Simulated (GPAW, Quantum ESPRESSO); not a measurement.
# Core-hole calculation of the O K edge in MgV2O6 (C2/m), part 2 of 3

What does one-electron theory with a core hole give for the O K edge of MgV2O6 (C2/m)?

GPAW 26.7.0; X-ray absorption from dipole matrix elements to empty bands, plane-wave PAW LDA+U.

So far. Step 2 (Ground state of the crystal): The mesh shows a gap of 2.84 eV, so the hole is first treated in a charged cell, without the excited electron.

### Step 4. Spectrum with FCH, O atom 4

The holes are 5.0 Å apart. In GPAW the data set carries the hole's charge, so charge=0 means a charged cell and charge=-1 a neutral one. The excited electron is left out and a uniform background balances the charge. After the field has converged, empty bands are computed with the density fixed and the dipole matrix elements are summed.

The absorber has 1 V at 1.67 Å (terminal, site symmetry m).

xas.py

```python
import numpy as np
from ase import Atoms
from ase.parallel import parprint, paropen
from gpaw import GPAW, PW, FermiDirac, Mixer, MixerDif, setup_paths
from gpaw.test import gen
setup_paths.insert(0, '.')
gen('O', name='fch1s', xcname='LDA', corehole=(1, 0, 1), write_xml=True)
from gpaw.mpi import world
world.barrier()

atoms = Atoms('V4Mg2O12',
    cell=[[4.6395, -1.751, 0],
     [2.14309574, 1.751, 6.25094607],
     [0, -7.004, 0]],
    scaled_positions=[[0.73332, 0.6564, 0.23077],
     [0.73332, 0.6564, 0.73077],
     [0.26668, 0.3436, 0.76923],
     [0.26668, 0.3436, 0.26923],
     [0, 0, 0],
     [0, 0, 0.5],
     [0.8099, 0.8867, 0.2692],
     [0.8099, 0.8867, 0.7692],
     [0.1901, 0.1133, 0.7308],
     [0.1901, 0.1133, 0.2308],
     [0.1792, 0.4348, 0.0639],
     [0.1792, 0.4348, 0.5639],
     [0.8208, 0.5652, 0.9361],
     [0.8208, 0.5652, 0.4361],
     [0.355, 0.7236, 0.34215],
     [0.355, 0.7236, 0.84215],
     [0.645, 0.2764, 0.65785],
     [0.645, 0.2764, 0.15785]],
    magmoms=[2.0, 2.0, -2.0, -2.0, 0.0, 0.0, 0.0, 0.0, 0.0, 0.0, 0.0, 0.0, 0.0, 0.0, 0.0, 0.0, 0.0, 0.0],
    pbc=True)
atoms.calc = calc = GPAW(legacy_gpaw=True, mode=PW(500, force_complex_dtype=True), xc='LDA', setups={'V': ':d,3', 6: 'fch1s'},
    kpts={'size': (3, 2, 2), 'gamma': True}, occupations=FermiDirac(0.02),
    charge=0, mixer=MixerDif(0.05, 8, 50), maxiter=150,
    convergence={'density': 0.0001, 'eigenstates': 1e-6}, txt='scf.txt')
energy = atoms.get_potential_energy() + calc.get_reference_energy()
ef = calc.get_fermi_level()
out = dict(energy=energy, fermi=ef, forces=atoms.get_forces().tolist(), magmoms=atoms.get_magnetic_moments().tolist())
parprint(f'all-electron energy {energy:.4f} eV, Fermi level {ef:.4f} eV')
ev = np.array([[calc.get_eigenvalues(k, s) for k in range(len(calc.get_ibz_k_points()))] for s in range(calc.get_number_of_spins())])
out['homo'], out['lumo'], out['counts'] = ev[ev < ef].max(), ev[ev > ef].min(), sorted(set((ev < ef).sum((0, 2)).tolist()))
out['filled'] = (ev[:, 0] < ef).sum(1).tolist()

from ase.units import Ha
from gpaw.xas import dipole_matrix_elements
nb = int(calc.get_number_of_electrons() / 2) + 144
top, nb = nb, nb + 8 + nb // 12
nscf = calc.fixed_density(kpts={'size': (4, 3, 3), 'gamma': True}, nbands=nb,
    convergence={'bands': top, 'eigenstates': 5e-3}, maxiter=60, txt='nscf.txt')
cell = atoms.cell.array
ops = [cell.T @ U.T @ np.linalg.inv(cell.T) for U in nscf.wfs.kd.symmetry.op_scc]
filled = [72, 72]  # bands filled in the ground state, by spin
E = np.arange(-6, 34, 0.1)
fwhm = np.interp(E, [4, 25], [0.9, 3.5])
Y, X, zero, highest = 0, 0, 1e9, 1e9
for spin in range(nscf.get_number_of_spins()):
    wfs = nscf.wfs
    mine = wfs.bd.get_slice()  # this rank's bands
    A = dipole_matrix_elements(wfs.setups[6])
    eps = np.zeros((wfs.kd.nibzkpts, nb))
    d = np.zeros((3, A.shape[1], wfs.kd.nibzkpts, nb), complex)
    for kpt in wfs.kpt_u:
        if kpt.s == spin and 6 in kpt.P_ani:
            eps[kpt.k, mine] = kpt.eps_n * Ha
            d[:, :, kpt.k, mine] = (kpt.weight * wfs.nspins / 2) ** 0.5 * np.inner(A, kpt.P_ani[6])
    world.sum(eps)
    world.sum(d)
    T = np.einsum('amkn,bmkn->abkn', d, d.conj()).real
    T = sum(np.einsum('ai,ijkn,bj->abkn', R, T, R) for R in ops) / len(ops)
    empty = np.ones_like(eps, bool) & (np.arange(nb) >= filled[spin])
    zero, highest = min(zero, eps[empty].min()), min(highest, eps[:, top - 1].min())
    lines = [(eps, T, empty)] if spin == 0 else lines + [(eps, T, empty)]
for eps, T, empty in lines:
    f = np.einsum('aakn->akn', T).reshape(3, -1)
    x = eps.ravel() - zero
    w = np.interp(x, E, fwhm) / 2.35482
    g = np.exp(-0.5 * ((E[:, None] - x) / w) ** 2) / (w * (2 * np.pi) ** 0.5)
    Y = Y + (f * empty.ravel()) @ g.T
    X = X + (f * ~empty.ravel()) @ g.T
out.update(E=E.round(2).tolist(), xas=Y.tolist(), xes=X.tolist(), zero=zero, valid=highest - zero, nk=len(eps), nb=nb)
for i in range(0, len(E), 10):
    parprint(f'{E[i]:7.2f}', *(f'{v:10.3e}' for v in Y[:, i]))
import json
with paropen('out.json', 'w') as f:
    json.dump(out, f)
```

Started as:

```
$ OMP_NUM_THREADS=1 mpirun -n 4 gpaw python xas.py
```

Numbers of over 12 decimals in the logs are rounded to 6 here.

Output:

```text
Input parameters:
  convergence: {density: 0.0001,
                eigenstates: 1e-06}
  kpts: {gamma: True,
         size: (3, 2, 2)}
  maxiter: 150
  mixer: {backend: pulay,
          beta: 0.05,
          method: difference,
          nmaxold: 8,
          weight: 50}
  mode: {ecut: 500.0,
         force_complex_dtype: True,
         name: pw}
  occupations: {fixmagmom: False,
                name: fermi-dirac,
                width: 0.02}
  setups: {6: fch1s,
           V: :d,3}

Initialize ...

[... PAW data sets ...]

Reference energy: -137709.097466  # eV

Spin-polarized calculation.
Initial magnetic moment: 0.000000

[... convergence settings ...]
Symmetries present (total): 1
  [... symmetry matrices ...]

12 k-points: 3 x 2 x 2 Monkhorst-Pack grid + [0.000000,1/4,1/4]
8 k-points in the irreducible part of the Brillouin zone
       k-points in crystal coordinates                weights
   0:     0.00000000    0.00000000    0.00000000          1/12
   1:     0.00000000    0.00000000    0.50000000          1/12
   2:     0.00000000    0.50000000    0.00000000          1/12
   3:     0.00000000    0.50000000    0.50000000          1/12
   4:     0.33333333    0.00000000    0.00000000          2/12
   5:     0.33333333    0.00000000    0.50000000          2/12
   6:     0.33333333    0.50000000    0.00000000          2/12
   7:     0.33333333    0.50000000    0.50000000          2/12

Wave functions: Plane wave expansion
  Cutoff energy: 500.000 eV
  Number of coefficients (min, max): 5132, 5179
  Pulay-stress correction: 0.000000 eV/Ang^3 (de/decut=0.000000)
  Using FFTW library
  Wavefunction extrapolation:
    Improved wavefunction reuse through dual PAW basis

Occupation numbers: Fermi-Dirac:
  width: 0.0200  # eV

Eigensolver
   Davidson(niter=2)

Densities:
  Coarse grid: 27*36*40 grid
  Fine grid: 54*72*80 grid
  Total Charge: 1.000000

Density mixing:
  Method: difference
  Backend: pulay
  Linear mixing parameter: 0.05
  old densities: 8
  Width of damping distribution: 1.1
  Damping of long wavelength oscillations: 50

[... Hamiltonian set-up ...]
Number of atoms: 18
Number of atomic orbitals: 116
Number of bands in calculation: 91
Number of valence electrons: 144
Bands to converge: occupied

... initialized

Initializing position-dependent things.

Density initialized from atomic densities
Creating initial wave functions:
  91 bands from LCAO basis set

                         O
                   O
                O     OV
                O
               V    V O
              O    O
            MV      O
                 O
         MgO

Atomic positions and initial magnetic moments

Positions:
   0 V      4.808966   -1.751000    4.103121    ( 0.0000,  0.0000,  2.0000)
   1 V      4.808966   -5.253000    4.103121    ( 0.0000,  0.0000,  2.0000)
   2 V      1.973630   -5.253000    2.147825    ( 0.0000,  0.0000, -2.0000)
   3 V      1.973630   -1.751000    2.147825    ( 0.0000,  0.0000, -2.0000)
   4 Mg     0.000000    0.000000    0.000000    ( 0.0000,  0.0000,  0.0000)
   5 Mg     0.000000   -3.502000    0.000000    ( 0.0000,  0.0000,  0.0000)
   6 O      5.657814   -1.751000    5.542714    ( 0.0000,  0.0000,  0.0000)
[...]
15 O      3.197767   -5.253000    4.523185    ( 0.0000,  0.0000,  0.0000)
  16 O      3.584829   -5.253000    1.727761    ( 0.0000,  0.0000,  0.0000)
  17 O      3.584829   -1.751000    1.727761    ( 0.0000,  0.0000,  0.0000)

Unit cell:
           periodic     x           y           z      points  spacing
  1. axis:    yes    4.639500   -1.751000    0.000000    27     0.1625
  2. axis:    yes    2.143096    1.751000    6.250946    36     0.1736
  3. axis:    yes    0.000000   -7.004000    0.000000    40     0.1530

  Lengths:   4.958927   6.836168   7.004000
  Angles:  104.841008  69.322924  78.295874

Effective grid spacing dv^(1/3) = 0.1735

[...]
Converged after 24 iterations.

Dipole moment: (0.353549, 0.429606, 0.368664) |e|*Ang

Total magnetic moment: (0.000000, 0.000000, -0.000000)
Local magnetic moments:
   0 V  ( 0.000000,  0.000000,  0.058873)
   1 V  ( 0.000000,  0.000000,  0.000649)
   2 V  ( 0.000000,  0.000000,  0.000361)
   3 V  ( 0.000000,  0.000000,  0.001430)
   4 Mg ( 0.000000,  0.000000,  0.002158)
   5 Mg ( 0.000000,  0.000000,  0.002348)
   6 O  ( 0.000000,  0.000000, -0.165510)
   7 O  ( 0.000000,  0.000000,  0.000002)
   8 O  ( 0.000000,  0.000000,  0.000250)
   9 O  ( 0.000000,  0.000000,  0.000820)
  10 O  ( 0.000000,  0.000000,  0.000197)
  11 O  ( 0.000000,  0.000000, -0.000003)
  12 O  ( 0.000000,  0.000000,  0.001523)
  13 O  ( 0.000000,  0.000000,  0.001467)
  14 O  ( 0.000000,  0.000000,  0.001585)
  15 O  ( 0.000000,  0.000000,  0.000598)
  16 O  ( 0.000000,  0.000000,  0.000339)
  17 O  ( 0.000000,  0.000000,  0.001097)

Energy contributions relative to reference atoms: (reference = -137709.097466)

Kinetic:        +38.803955
Potential:      -85.141685
External:        +0.000000
XC:            -123.838612
Entropy (-ST):   -0.000000
Local:           -0.386116
SIC:             +0.000000
--------------------------
Free energy:   -170.562458
Extrapolated:  -170.562458

Spin contamination: 0.454519 electrons
Showing only first 2 kpts
                      Up                     Down
 Kpt  Band  Eigenvalues  Occupancy  Eigenvalues  Occupancy
  0    70      2.24483    1.00000      2.24460    1.00000
  0    71      2.69933    1.00000      2.69908    1.00000
  0    72      4.77961    0.00000      4.76631    0.00000
  0    73      4.98702    0.00000      4.96951    0.00000

  1    70      2.38897    1.00000      2.39099    1.00000
  1    71      2.51611    1.00000      2.51715    1.00000
  1    72      4.77201    0.00000      4.74973    0.00000
  1    73      5.01781    0.00000      4.99397    0.00000

Fermi level: 3.26861

Gap: 2.023 eV
Transition (v -> c):
  (s=0, k=0, n=71, [0.00, 0.00, 0.00]) -> (s=1, k=7, n=72, [0.33, 0.50, 0.50])
Direct/indirect transitions are different
Direct gap: 2.067 eV
Transition at: (s=0->1, k=0, n=71, [0.00, 0.00, 0.00])

Forces in eV/Ang:
  0 V    -3.67620    0.04832   -5.50210
  1 V    -0.40886   -0.02128    0.64688
  2 V     0.44745    0.26816   -0.69303
  3 V     0.15183   -0.27613   -0.66841
  4 Mg    0.59694    0.76123    0.41758
  5 Mg    0.22505   -0.76375    0.81507
  6 O     1.94682   -0.02449    3.28915
[...]
15 O     0.38568   -0.14343   -0.17791
 16 O    -0.43311    0.08414    0.07352
 17 O    -0.33726   -0.08088    0.29798
Scalar-relativistic atomic LDA calculation for O (Oxygen, Z=8)
Core hole in 1s state (1s occupation: 1.0)
300 radial gridpoints.
|------------------------------------------------|
|------------------------------------------------|
[... the atom generator's iteration count ...]

Energy contributions:
-------------------------
Kinetic:      +54.046737
XC:            -5.876031
Potential:   -102.458324
-------------------------
Total:        -54.287618

state      eigenvalue         ekin         rmax
-----------------------------------------------
1s^1.0 :   -21.731873    30.611423        0.127
2s^2.0 :    -1.594915     4.066245        0.801
2p^4.0 :    -1.067100     3.825706        0.682
-----------------------------------------------
(units: Bohr and Hartree)

Generating PAW setup
Kinetic energy of the core from tauc = 30.636371
Cutoffs:
rc(s)=1.300
rc(p)=1.130
rc(d)=1.170
rc(vbar)=1.300
rc(comp)=1.260
rc(nct)=1.300

Kinetic energy of the core states: 30.611423
Charge: 1.0
Core electrons: 1.0
Valence electrons: 6.0
Pseudo-core charge: 0.000198
Shape function alpha=6.299
Pseudo-electron charge 5.280306
state    eigenvalue         norm
--------------------------------
2s(2) :    -1.594915     1.065643
*s    :    -0.594915
2p(4) :    -1.067100     0.787205
*p    :    -0.067100
*d    :     0.000000
--------------------------------

Diagonalizing with gridspacing h=0.050

state   all-electron     PAW
-------------------------------
2s:      -1.594915    -1.596334
2p:      -1.067100    -1.073375
*d:                   -0.060686
*f:                   -0.013559
-------------------------------
all-electron energy -137879.6599 eV, Fermi level 3.2686 eV
  -6.00  5.534e-60  3.677e-58  4.007e-61
  -5.00  1.463e-43  9.881e-42  1.095e-44
  -4.00  4.234e-30  2.866e-28  3.389e-31
  -3.00  1.474e-19  8.976e-18  1.440e-20
  -2.00  8.713e-12  3.039e-10  1.268e-12
  -1.00  1.189e-06  1.116e-05  2.309e-07
  -0.00  2.693e-04  4.528e-04  6.715e-05
[...]
31.00  1.096e-04  6.115e-05  9.661e-05
  32.00  1.140e-04  6.600e-05  1.036e-04
  33.00  1.164e-04  7.702e-05  1.128e-04
```

(Part 2 of 3 ends here.)

[Banner, clock and machine lines of the logs are left out without a mark of their own.]

[Logs are printed without paths, hosts, clocks, repeated set-up lines and the standing remarks that a program may print on its own settings, such as how far it seeks lower states.]

[Hosts, paths, dates, database ids (printed as entryN), source tags and the programs' standing remarks are cut or masked in the printed files.]

[Lists of maxima count a maximum above −3 eV only where it reaches 4 % of the highest in the window and stands out from its surroundings by 2 % of it (1.5 % where it reaches 55 %); shoulders and weaker maxima are passed over, and of the rest the first, up to two pre-edge ones and the few strongest are named.]

[This study's Quantum ESPRESSO runs used version 7.5.]
